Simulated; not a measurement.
# CeO2 (Fm-3m): converging the G0W0 gap

How do accuracy and time trade against each other in G0W0 on CeO2 (Fm-3m)?

Method: G0W0 on PBE, plane waves, PAW; PAW set soft_1.

Most raw output is cut from this account.

In doubt: the elements are of a kind flagged for part-filled d or f shells, though by formal charges that shell is empty here, so the flag may not apply.

### Step 1. Starting point

It takes space group Fm-3m (No. 225, cubic). Conventional cell: a = 5.407 Å, b = 5.407 Å, c = 5.407 Å, α = 90.00°, β = 90.00°, γ = 90.00°. Ce has 8 O at 2.34 Å nearest. Nearest to O lie 4 Ce at 2.34 Å. Farther neighbours and most contacts between anions are not listed.

The cell and positions come from the Crystallography Open Database and are kept as given unless a step says otherwise. Spin-orbit coupling is left out unless a step names it.

### Step 2. 41 empty bands, screening to 60 eV

G0W0 replaces the xc potential by the self-energy, built once from these orbitals. Only a window of levels is corrected, while the sums run over the empty bands that the input names. This step takes PAW set soft_1 files.

Contents of input.yaml:

```yaml
crystal:
  lattice:
    - [0.0, 2.70365, 2.70365]
    - [2.70365, 0.0, 2.70365]
    - [2.70365, 2.70365, 0.0]
  atoms:
    - { symbol: Ce, position: [0.0, 0.0, 0.0] }
    - { symbol: O, position: [0.25, 0.25, 0.25] }
    - { symbol: O, position: [0.75, 0.75, 0.75] }
kpoints:
  mp_grid: { grid: [6, 6, 6] }
hamiltonian:
  xc: pbe
  pseudopotentials: { kind: paw, paw: { folder: soft_1 } }
scf:
  occupations: { method: fixed }
gw:
  n_empty_bands: 41
  ecut_chi: 60
  qp_bands: [v2, c2]
  qp_kpoints: band_edges
  screening: { model: contour_deformation }
```

On the command line:

```sh
> dft run input.yaml --threads 3 --pin off --max-ram 92160MiB --backend cuda --events-out ev --progress --plain --runs-dir out --devices 1 --max-vram 13GiB
```

The job ended after 11 s (1 × NVIDIA H100 80GB HBM3 (shared by 6 runs) with 3 threads of AMD EPYC 7R13 (Zen 3), shared host; peak memory 0.98 GiB).

This step gave:

| Property | Result |
| --- | --- |
| bands summed | 53 |
| RPA ε∞ on this mesh (eigenvalues) | 7.657, 7.657, 7.657 |
| plane waves in the screening matrix | 51 |
| q-points in the mesh | 216 |
| G0W0 gap on the mesh | 3.971 eV |
| k of the valence top | 0, 0.1667, -0.1667 |
| k of the conduction bottom | 0, 0, -0.5 |
| starting gap on the mesh | 2.082 eV |
| Z at the valence top | 0.6925 |
| Z at the conduction bottom | 0.5938 |
| least direct G0W0 gap on the computed points | 4.091 eV |

The gap on the mesh goes from 2.08 eV to 3.97 eV, a correction of +1.89 eV, though a band edge has moved to another state. The program marks an edge row as in doubt.

### Step 3. 117 empty bands, screening to 120 eV

Another rung: the empty bands reach about as high as the screening cutoff, so the two stay in balance.

input.yaml: that of step 2 with these lines changed.

```diff
@@ -17,4 +17,4 @@
 gw:
-  n_empty_bands: 41
-  ecut_chi: 60
+  n_empty_bands: 117
+  ecut_chi: 120
   qp_bands: [v2, c2]
```

It took 18 s on 1 × NVIDIA H100 80GB HBM3 (shared by 6 runs) with 3 threads; peak memory 1.1 GiB; 20 s of CPU time.

Numbers from this step:

| Quantity | Value |
| --- | --- |
| bands summed | 129 |
| RPA ε∞ on this mesh (eigenvalues) | 7.622, 7.622, 7.622 |
| plane waves in the screening matrix | 113 |
| q-points in the mesh | 216 |
| G0W0 gap on the mesh | 3.831 eV |
| k of the valence top | 0, 0.1667, -0.1667 |
| k of the conduction bottom | 0, 0, -0.5 |
| starting gap on the mesh | 2.082 eV |
| Z at the valence top | 0.6843 |
| Z at the conduction bottom | 0.5817 |
| least direct G0W0 gap on the computed points | 3.919 eV |

Against the run with 6×6×6 mesh, 41 empty bands, screening to 60 eV, PAW set soft_1 files, the gap moves by −0.14 eV.

### Step 4. 253 empty bands, screening to 200 eV

input.yaml: that of step 3 with these lines changed.

```diff
@@ -17,4 +17,4 @@
 gw:
-  n_empty_bands: 117
-  ecut_chi: 120
+  n_empty_bands: 253
+  ecut_chi: 200.0
   qp_bands: [v2, c2]
```

Wall time 18 s (1 × NVIDIA H100 80GB HBM3 (shared by 6 runs) with 3 threads); peak memory 1.3 GiB; 19 s of CPU time.

This step gave:

| Property | Result |
| --- | --- |
| bands summed | 265 |
| RPA ε∞ on this mesh (eigenvalues) | 7.592, 7.592, 7.592 |
| plane waves in the screening matrix | 259 |
| G0W0 gap on the mesh | 3.890 eV |
| k of the valence top | 0, 0.1667, -0.1667 |
| k of the conduction bottom | 0, 0, -0.5 |
| starting gap on the mesh | 2.082 eV |
| least direct G0W0 gap on the computed points | 3.985 eV |

Against the run with 6×6×6 mesh, 117 empty bands, screening to 120 eV, PAW set soft_1 files, the gap moves by +0.06 eV.

### Step 5. Changing the k mesh: 4×4×4 mesh, 117 empty bands, screening to 120 eV, PAW set soft_1 files

Only the mesh changes. It samples the long-range screening, which converges on its own terms. Bands and cutoff differ from the step before, so it is read against an earlier run that matches them.

input.yaml: that of step 4 with these lines changed.

```diff
@@ -10,3 +10,3 @@
 kpoints:
-  mp_grid: { grid: [6, 6, 6] }
+  mp_grid: { grid: [4, 4, 4] }
 hamiltonian:
@@ -17,4 +17,4 @@
 gw:
-  n_empty_bands: 253
-  ecut_chi: 200.0
+  n_empty_bands: 117
+  ecut_chi: 120
   qp_bands: [v2, c2]
```

Elapsed: 12 s, on 1 × NVIDIA H100 80GB HBM3 (shared by 6 runs) with 3 threads; peak memory 1 GiB.

This step gave:

| Quantity | Value |
| --- | --- |
| bands summed | 129 |
| RPA ε∞ on this mesh (eigenvalues) | 7.624, 7.624, 7.624 |
| plane waves in the screening matrix | 113 |
| G0W0 gap on the mesh | 3.680 eV |
| k of the valence top | 0, 0.25, -0.25 |
| k of the conduction bottom | 0, 0, -0.5 |
| starting gap on the mesh | 1.968 eV |
| least direct G0W0 gap on the computed points | 3.759 eV |

Against the run with 6×6×6 mesh, 117 empty bands, screening to 120 eV, PAW set soft_1 files, the gap moves by −0.15 eV, while the start moved by −0.11 eV. A band edge is found at another k point on this mesh.

### Step 6. Changing the frequency model: 6×6×6 mesh, 117 empty bands, screening to 120 eV, plasmon pole, PAW set soft_1 files

A plasmon pole stands in for the full frequency dependence of the screening; this run shows what that costs in accuracy.

input.yaml: that of step 5 with these lines changed.

```diff
@@ -10,3 +10,3 @@
 kpoints:
-  mp_grid: { grid: [4, 4, 4] }
+  mp_grid: { grid: [6, 6, 6] }
 hamiltonian:
@@ -21,2 +21,2 @@
   qp_kpoints: band_edges
-  screening: { model: contour_deformation }
+  screening: { model: godby_needs }
```

It took 20 s on 1 × NVIDIA H100 80GB HBM3 (shared by 6 runs) with 3 threads; peak memory 1.2 GiB.

This step gave:

```
bands summed                                 : 129
plasmon-pole fit frequency                   : 28.93 eV
RPA ε∞ on this mesh (eigenvalues)            : 7.622, 7.622, 7.622
plane waves in the screening matrix          : 113
G0W0 gap on the mesh                         : 4.432 eV
k of the valence top                         : 0.1667, 0.3333, -0.5
k of the conduction bottom                   : 0, 0, -0.5
starting gap on the mesh                     : 2.082 eV
least direct G0W0 gap on the computed points : 4.560 eV
```

Against the run with 6×6×6 mesh, 117 empty bands, screening to 120 eV, PAW set soft_1 files, the gap moves by +0.60 eV.

### Step 7. Changing the files: 6×6×6 mesh, 117 empty bands, screening to 120 eV, hard PAW files

Other atomic data (hard PAW) test the pseudisation: the cutoff goes from 420 to 930 eV, with the same valence electrons.

This step: G0W0 on PBE, plane waves, PAW.

input.yaml: that of step 6 with these lines changed.

```diff
@@ -13,3 +13,3 @@
   xc: pbe
-  pseudopotentials: { kind: paw, paw: { folder: soft_1 } }
+  pseudopotentials: { kind: paw, source: dft }
 scf:
@@ -21,2 +21,2 @@
   qp_kpoints: band_edges
-  screening: { model: godby_needs }
+  screening: { model: contour_deformation }
```

Elapsed: 25 s, on 1 × NVIDIA H100 80GB HBM3 (shared by 6 runs) with 3 threads; peak memory 1.2 GiB.

Numbers from this step:

```
bands summed                                 : 129
RPA ε∞ on this mesh (eigenvalues)            : 7.608, 7.608, 7.608
plane waves in the screening matrix          : 113
G0W0 gap on the mesh                         : 3.857 eV
k of the valence top                         : 0, 0.1667, -0.1667
k of the conduction bottom                   : 0, 0, -0.5
starting gap on the mesh                     : 2.088 eV
least direct G0W0 gap on the computed points : 3.947 eV
```

Against the run with 6×6×6 mesh, 117 empty bands, screening to 120 eV, PAW set soft_1 files, the gap moves by +0.03 eV.

### Step 8. Side by side

Times are wall times on 1 × NVIDIA H100 80GB HBM3 (shared by 6 runs) with 3 threads of AMD EPYC 7R13 (Zen 3), shared host, good to a factor of about two.

| mesh | files | frequency | bands summed | cutoff (eV) | start (eV) | G0W0 (eV) | time | host memory (GiB) |
| --- | --- | --- | --- | --- | --- | --- | --- | --- |
| 6×6×6 | PAW set soft_1 | contour deformation | 53 | 60 | 2.082 | 3.971 | 11 s | 0.98 |
| 6×6×6 | PAW set soft_1 | contour deformation | 129 | 120 | 2.082 | 3.831 | 18 s | 1.1 |
| 6×6×6 | PAW set soft_1 | contour deformation | 265 | 200 | 2.082 | 3.890 | 18 s | 1.3 |
| 4×4×4 | PAW set soft_1 | contour deformation | 129 | 120 | 1.968 | 3.680 | 12 s | 1.0 |
| 6×6×6 | PAW set soft_1 | plasmon pole | 129 | 120 | 2.082 | 4.432 | 20 s | 1.2 |
| 6×6×6 | hard PAW | contour deformation | 129 | 120 | 2.088 | 3.857 | 25 s | 1.2 |

How the two edges are built up, in eV (the quasiparticle level is the starting level plus Σx plus Σc less Vxc):

| run | edge | start | Σx | Σc | Vxc | Z | QP |
| --- | --- | --- | --- | --- | --- | --- | --- |
| 53 bands | valence top | 10.62 | -26.31 | 3.73 | -23.22 | 0.69 | 11.25 |
| 53 bands | conduction bottom | 12.81 | -23.20 | -11.04 | -36.65 | 0.59 | 15.22 |
| 129 bands | valence top | 10.62 | -26.31 | 3.38 | -23.22 | 0.68 | 10.90 |
| 129 bands | conduction bottom | 12.81 | -23.20 | -11.53 | -36.65 | 0.58 | 14.73 |
| 265 bands | valence top | 10.62 | -26.31 | 3.15 | -23.22 | 0.68 | 10.67 |
| 265 bands | conduction bottom | 12.81 | -23.20 | -11.70 | -36.65 | 0.58 | 14.56 |

 Where G0W0 reorders the edges (53 bands, 129 bands and 265 bands), the two states listed lie further apart at the start than the starting gap.

### Step 9. What came out

- 53 bands, 60 eV: 3.971 eV
- 129 bands, 120 eV: 3.831 eV
- 265 bands, 200 eV: 3.890 eV
- mesh and start: 6×6×6, PBE

In words: From 53 to 265 bands the gap moves by −0.08 eV. Σc changes by −0.58 eV at the valence top and −0.67 eV at the conduction bottom, so the levels themselves move more than the gap between them. The gap turns back along the series, so no limit is drawn from it. On the 4×4×4 mesh in place of 6×6×6 the gap differs by −0.15 eV, of which −0.11 eV is already in the start. The plasmon-pole model gives +0.60 eV against contour deformation, 34 % of the correction, and saved no time in this program. Hard PAW files move the gap by +0.03 eV at equal bands and cutoff, +0.01 eV of it in the start. The 6×6×6 mesh misses a band edge: over a band path and its finer mesh (run apart) the PBE gap is 1.96 eV, so the G0W0 gap over the zone may lie about 0.12 eV below its value on the mesh. Empty 4f levels lie among the conduction bands. Their place in the start is unsure; it enters the screening, and the edge itself where they lie low. The runs have no spin polarisation. For a closed low-spin shell that is the natural state; where a d or f shell is open it is a constraint, and the gap is then not the crystal's own. The compound holds f electrons or empty f levels, where one-shot G0W0 is unsure. The many-body steps are scalar-relativistic: spin-orbit coupling is not in them. The program marks a band-edge row as in doubt, so the gap is less sure than its digits.

[Paths, hosts, dates, memory and timing lines, banners, echoed tables and standing remarks are left out of the program output.]

[Logs are printed without paths, hosts, clocks, repeated set-up lines and the standing remarks that a program may print on its own settings, such as how far it seeks lower states.]

[Runs of the session that timed out or met a known fault of the program may be left out.]

[Cells called generated may have been cut or substituted from an entry of the Crystallography Open Database or the Materials Project.]

[Hosts, paths, dates, database ids (printed as entryN), source tags and the programs' standing remarks are cut or masked in the printed files.]
